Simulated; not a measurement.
## Polarisability and absorbance of two-dimensional VCdBr2O (model structure)

Aim: how much light one layer of VCdBr2O (model structure) absorbs, and at which energies. The structure is a model built here, which may or may not match a known phase.

Program: an electronic-structure code. Level of theory: DFT, PBE, plane-wave PAW, default files, scalar-relativistic, independent-particle optical response without local fields. Results are calculated unless marked as measured.

Most raw output is cut from this account.

### Step 1. Starting point

The cell holds 5 atoms: 1 Cd, 2 Br, 1 V and 1 O. Cell: a = 4.364 Å, b = 3.997 Å, c = 31.144 Å, α = 90.0°, β = 90.0°, γ = 90.0°. All Mg replaced by Cd in a single layer of MgVBr2O. Vacuum lies along c. The height across the vacuum is the one that the program set for its solve, not the one typed.

### Step 2. Relaxation

The structure was built or cut out here, so it is relaxed before any spectrum is computed.

This step: DFT, PBE, plane-wave PAW, default files, scalar-relativistic, relaxation.

Contents of input.yaml:

```yaml
crystal:
  lattice:
    - [4.3640278, 0.0, 0.0]
    - [0.00029459, 3.99687496, 0.0]
    - [0.0, 0.0, 19.65531238]
  atoms:
    - { symbol: Cd, position: [0.50001107, 0.00011676, 0.5] }
    - { symbol: Br, position: [0.0, 0.0, 0.40659622] }
    - { symbol: Br, position: [2.213e-05, 0.00023353, 0.59340378] }
    - { symbol: V, position: [1.107e-05, 0.50011676, 0.5], spin: 2.0 }
    - { symbol: O, position: [0.50001107, 0.50011676, 0.5] }
  periodic: [true, true, false]
magnetization:
  spin_polarized: true
kpoints:
  mp_grid: { grid: [6, 7, 1] }
scf:
  occupations: { method: fermi_dirac, width: 0.05 }
hamiltonian:
  xc: pbe
  pseudopotentials: { kind: paw }
output:
  forces: true
  stress: true
relax:
  f_tol: 0.02
  max_steps: 50
  cell: {}
```

Started as:

```console
$ dft run input.yaml --threads 4 --pin off --max-ram 8192MiB --backend cpu --events-out ev --progress --plain --runs-dir out
```

It took 40 s on 4 threads of AMD EPYC 9R45, shared host; peak memory 1.5 GiB; 2.4 min of CPU time.

With the open boundary the program solves in a cell lengthened to 31.1 Å along the normal; volumes below are of that cell.

Relaxation path:

```tsv
step	energy less that of the first step (eV)	largest force component (eV/Å)	volume (Å³)
1	0.0000	0.3374	543.22
2	-0.1775	0.2039	567.90
3	-0.2199	0.0778	582.73
4	-0.2233	0.0198	583.11
5	-0.2271	0.0176	581.54
6	-0.2278	0.0017	579.97
7*	-0.2379	0.0015	579.97
8	-0.2380	0.0008	580.66
9*	-0.2381	0.0008	580.66
```

Relaxation steps marked * repeat the geometry before them on a plane-wave basis chosen anew for their cell, so energy and pressure can jump there.

The run keeps the 2 symmetry operations that it works with, so distortions that break them were not tested.

```tsv
cell as run	before	after	change
a (Å)	4.364	4.382	+0.4 %
b (Å)	3.997	4.255	+6.5 %
```

The relaxed structure:

```cif
data_structure
_symmetry_space_group_name_H-M 'P 1'
_symmetry_Int_Tables_number 1
_cell_length_a 4.3820
_cell_length_b 4.2549
_cell_length_c 31.1435
_cell_angle_alpha 90.000
_cell_angle_beta 90.000
_cell_angle_gamma 90.000
_cell_volume 580.66
loop_
_atom_site_label
_atom_site_type_symbol
_atom_site_fract_x
_atom_site_fract_y
_atom_site_fract_z
_atom_site_occupancy
Cd1 Cd 0.50001 0.00012 0.31556 1
Br2 Br 0.00001 0.00012 0.25666 1
Br3 Br 0.00001 0.00011 0.37446 1
V4 V 0.00001 0.50012 0.31556 1
O5 O 0.50001 0.50012 0.31556 1
```

The relaxation ends with a largest force component of 7.7e-4 eV/Å.

### Step 3. Ground state and bands

First the ground state: is it a metal or has it a gap?

This step: DFT, PBE, plane-wave PAW, default files, scalar-relativistic, ground state.

The cell differs from the one that the last finished run ended in (c 31.144 → 18.670 Å).

Contents of input.yaml:

```yaml
crystal:
  lattice:
    - [4.3820055195, -0.0001525685, 0.0]
    - [0.0001560709, 4.2548546269, 0.0]
    - [0.0, 0.0, 18.67]
  atoms:
    - { symbol: Cd, position: [0.500011068, 0.000116762, 0.5] }
    - { symbol: Br, position: [1.09589e-05, 0.0001189225, 0.4017408688] }
    - { symbol: Br, position: [1.11771e-05, 0.0001146015, 0.5982591312] }
    - { symbol: V, position: [1.1068e-05, 0.500116762, 0.5], spin: 2.0 }
    - { symbol: O, position: [0.500011068, 0.500116762, 0.5] }
magnetization:
  spin_polarized: true
kpoints:
  mp_grid: { grid: [6, 6, 1] }
  band_path:
    path:
      - [0.0, 0.0, 0.0]
      - [-0.5, 0.0, 0.0]
      - [-0.5, -0.5, 0.0]
      - [0.0, -0.5, 0.0]
      - [0.0, 0.0, 0.0]
      - [-0.5, -0.5, 0.0]
    npoints: 12
scf:
  occupations: { method: fermi_dirac, width: 0.05 }
  n_extra_bands: 9
hamiltonian:
  xc: pbe
  pseudopotentials: { kind: paw }
output:
  forces: true
  stress: true
  populations: true
  write_bands: true
```

Run time: 5.3 s. Hardware: 4 threads; peak memory 1.1 GiB; 20 s of CPU time.

This step gave:

| Item | Value |
| --- | --- |
| free energy | -17302.2468 eV |
| Fermi energy | 0.05848 eV |
| gap by band count | 0.2283 eV |
| magnetization | 2.995 μB |
| absolute magnetization | 3.141 μB |
| site moments | 0.01292, -0.01400, -0.01400, 2.236, 0.05751 μB |
| electrons | 53 |
| symmetry operations | 8 |
| gap on the path | 0.2283 eV |

There is a gap, 0.23 eV on the path, so no carriers' term is needed.

Both spins together. The electronic bands at the labelled points (eV, zero at the Fermi level; v1 is the highest filled band, c1 the lowest empty one):

```tsv
point	v4	v3	v2	v1	c1	c2	c3	c4
Γ	-3.42	-1.36	-1.14	-0.85	0.10	0.12	0.47	0.56
halfway	-3.15	-1.35	-0.85	-0.54	0.48	0.80	0.83	0.89
X	-3.15	-1.34	-0.57	-0.13	0.48	0.94	1.02	1.06
halfway	-3.20	-1.19	-0.44	-0.14	0.25	1.43	1.44	1.49
S	-2.76	-1.23	-0.31	-0.14	0.31	1.53	1.54	1.55
halfway	-2.82	-1.30	-0.86	-0.59	0.29	1.20	1.42	1.52
Y	-2.76	-1.37	-1.26	-1.17	0.27	0.67	1.04	1.29
halfway	-3.06	-1.26	-1.21	-1.00	0.21	0.64	1.04	1.28
Γ	-3.42	-1.36	-1.14	-0.85	0.10	0.12	0.47	0.56
halfway	-3.06	-1.22	-0.86	-0.57	0.23	1.16	1.32	1.40
S	-2.76	-1.23	-0.31	-0.14	0.31	1.53	1.54	1.55
```

### Step 4. Spectrum

The spectrum is a sum over vertical transitions between filled and empty bands at the fixed density, so many empty bands are needed.

This step: DFT, PBE, plane-wave PAW, default files, scalar-relativistic, independent-particle optical response without local fields.

input.yaml, the sections that differ from step 3:

```yaml
kpoints:
  mp_grid: { grid: [6, 6, 1] }
scf:
  occupations: { method: gaussian, width: 0.02 }
output:
  optics:
    e_range: [0, 12]
    de: 0.05
    sigma: 0.1
    nscf_kmesh: { grid: [8, 10, 1] }
    bands: { spectra_wanted_up_to: 12 }
# crystal, magnetization, hamiltonian: as in step 3
```

Run time: 37 s. Hardware: 4 threads; peak memory 2.5 GiB; 2.4 min of CPU time.

This step gave:

```
magnetization                                         : 3 μB
absolute magnetization                                : 3.146 μB
site moments                                          : 0.01287, -0.01401, -0.01401, 2.238, 0.05971 μB
static polarisability along x                         : 1.915 Å
onset (0.5 % absorbance, or the direct gap if higher) : 3.714 eV
strongest absorbance peak                             : 6.775 eV
peak absorbance                                       : 16.16 %
least direct gap on the mesh                          : 0.3839 eV
bands summed                                          : 85
spectra valid up to                                   : 17.13 eV
program's estimate of the k-sum error in Im epsilon   : 0.1 %
electrons in the f-sum                                : 25.85
```

Table of absorbance of the free sheet by photon energy; read off at these points:

```tsv
photon energy (eV)	E ∥ x (%)	E ∥ y (%)
0.000	0	0
0.250	0.00231	1.1e-4
0.500	0.0583	0.0197
0.750	0.00372	0.0436
1.000	0.00641	0.0396
1.250	0.0173	0.0218
1.500	0.0235	0.0290
1.750	0.0490	0.117
2.000	0.0516	0.780
2.250	0.0570	0.785
2.500	0.0635	1.22
2.750	0.0653	0.381
3.000	0.0667	0.0276
3.250	0.0694	0.598
3.500	0.0960	0.699
3.750	0.787	0.363
4.000	3.47	1.16
4.250	8.35	8.57
4.350	9.47	7.85
4.500	8.23	5.84
4.750	6.44	6.69
5.000	5.25	8.75
5.250	6.03	16.6
5.350	6.41	20.1
5.500	5.86	16.0
5.750	6.82	11.6
6.000	6.98	11.1
6.250	6.87	12.0
6.500	6.28	8.85
6.750	15.9	5.33
7.000	11.6	6.65
7.250	9.35	6.50
7.500	9.27	4.50
7.750	9.07	4.34
8.000	9.06	4.39
8.250	7.83	5.55
8.500	7.92	7.54
8.750	8.74	7.31
8.900	10.6	7.25
9.000	9.81	6.88
9.250	10.2	8.41
9.500	14.5	9.49
9.550	14.6	8.85
9.750	12.5	7.57
10.000	10.4	7.64
10.250	9.60	9.46
10.500	6.57	8.09
10.750	6.72	9.75
11.000	8.29	11.2
11.250	7.69	12.2
11.300	7.66	12.3
11.500	8.84	11.2
11.600	9.24	11.0
11.750	8.57	10.1
12.000	7.47	10.6
```

The Im polarisability per area has structure finer than the step of the table below, so its rows give means over 0.25 eV, whole bins alone (the curve runs from 0 to 12 eV). Peaks (eV: height): E ∥ x 4.350: 3.79, 5.650: 2.23, 6.750: 4.45, 9.550: 2.84; E ∥ y 4.250: 3.48, 5.350: 7.52, 11.300: 1.96.

The Im polarisability per area by photon energy; means over each step:

```tsv
photon energy (eV)	E ∥ x (Å)	E ∥ y (Å)
0.25	0.0436	0.00374
0.50	0.155	0.0582
0.75	0.0159	0.0882
1.00	0.0111	0.0619
1.25	0.0208	0.0299
1.50	0.0251	0.0359
1.75	0.0426	0.131
2.00	0.0419	0.535
2.25	0.0398	0.588
2.50	0.0400	0.723
2.75	0.0373	0.253
3.00	0.0350	0.0301
3.25	0.0337	0.261
3.50	0.0508	0.307
3.75	0.447	0.163
4.00	1.46	0.660
4.25	3.15	2.99
4.50	3.26	2.39
4.75	2.36	2.37
5.00	1.76	3.22
5.25	1.89	6.11
5.50	1.92	5.49
5.75	2.05	3.54
6.00	1.93	3.42
6.25	1.80	3.42
6.50	1.79	2.29
6.75	3.84	1.38
7.00	3.03	1.61
7.25	2.27	1.48
7.50	2.11	0.992
7.75	2.08	0.902
8.00	1.96	0.908
8.25	1.62	1.13
8.50	1.61	1.45
8.75	1.78	1.42
9.00	1.89	1.33
9.25	1.94	1.58
9.50	2.67	1.69
9.75	2.34	1.33
10.00	1.85	1.32
10.25	1.56	1.57
10.50	1.07	1.39
10.75	1.06	1.58
11.00	1.26	1.80
11.25	1.19	1.92
11.50	1.31	1.74
11.75	1.26	1.55
```

Table of Re polarisability per area by photon energy:

```tsv
photon energy (eV)	E ∥ x (Å)	E ∥ y (Å)
0.0	1.92	2.15
0.5	1.78	2.20
1.0	1.88	2.16
1.5	1.95	2.36
2.0	2.03	2.60
2.5	2.18	2.14
3.0	2.44	2.47
3.5	3.04	2.87
4.0	3.97	4.65
4.5	1.88	3.07
5.0	1.41	4.64
5.5	1.68	-1.26
6.0	1.31	-0.0375
6.5	2.10	-1.54
7.0	0.0722	-0.328
7.5	0.306	-0.400
8.0	-0.0840	0.256
8.5	0.383	0.431
9.0	0.103	0.262
9.5	0.230	-0.114
10.0	-0.844	0.209
10.5	-0.707	0.0239
11.0	-0.240	-0.00208
11.5	-0.241	-0.570
12.0	-0.414	-0.793
```

### Step 5. Results

| Item | Value |
| --- | --- |
| gap on the path | 0.228 eV |
| static polarisability along x | 1.92 Å |
| onset (0.5 % absorbance, or the direct gap if higher) | 3.71 eV |
| strongest absorbance peak | 6.77 eV |
| peak absorbance | 16.2 % |

In words: At this level (PBE, independent particles) the VCdBr2O sheet has a static in-plane polarisability of 1.92 Å and absorbs 0.1 % of green light at normal incidence (E ∥ x). The absorbance passes 0.5 % only at 3.71 eV, 3.33 eV above the least direct gap: the lowest transitions are weak or forbidden for this polarisation, or few states take part. In the base run the highest peak of the absorbance is 16.2 % of normally incident light, at 6.77 eV (E ∥ x, up to 12 eV). Excitons and phonon-assisted transitions are missing, and so are local fields; PBE gaps are as a rule too small, which pulls the onset down and the polarisability up. In the base run ε includes the program's bounded estimate of what the bands above those summed add. The magnetic state comes from one start and need not be the lowest. In the base run the cell is 18.7 Å high, and the in-plane polarisability is (ε − 1) times that height over 4π; a run in another cell uses its own height.

[Logs are printed without paths, hosts, clocks, repeated set-up lines and the standing remarks that a program may print on its own settings, such as how far it seeks lower states.]

[Hosts, paths, dates, database ids (printed as entryN), source tags and the programs' standing remarks are cut or masked in the printed files.]
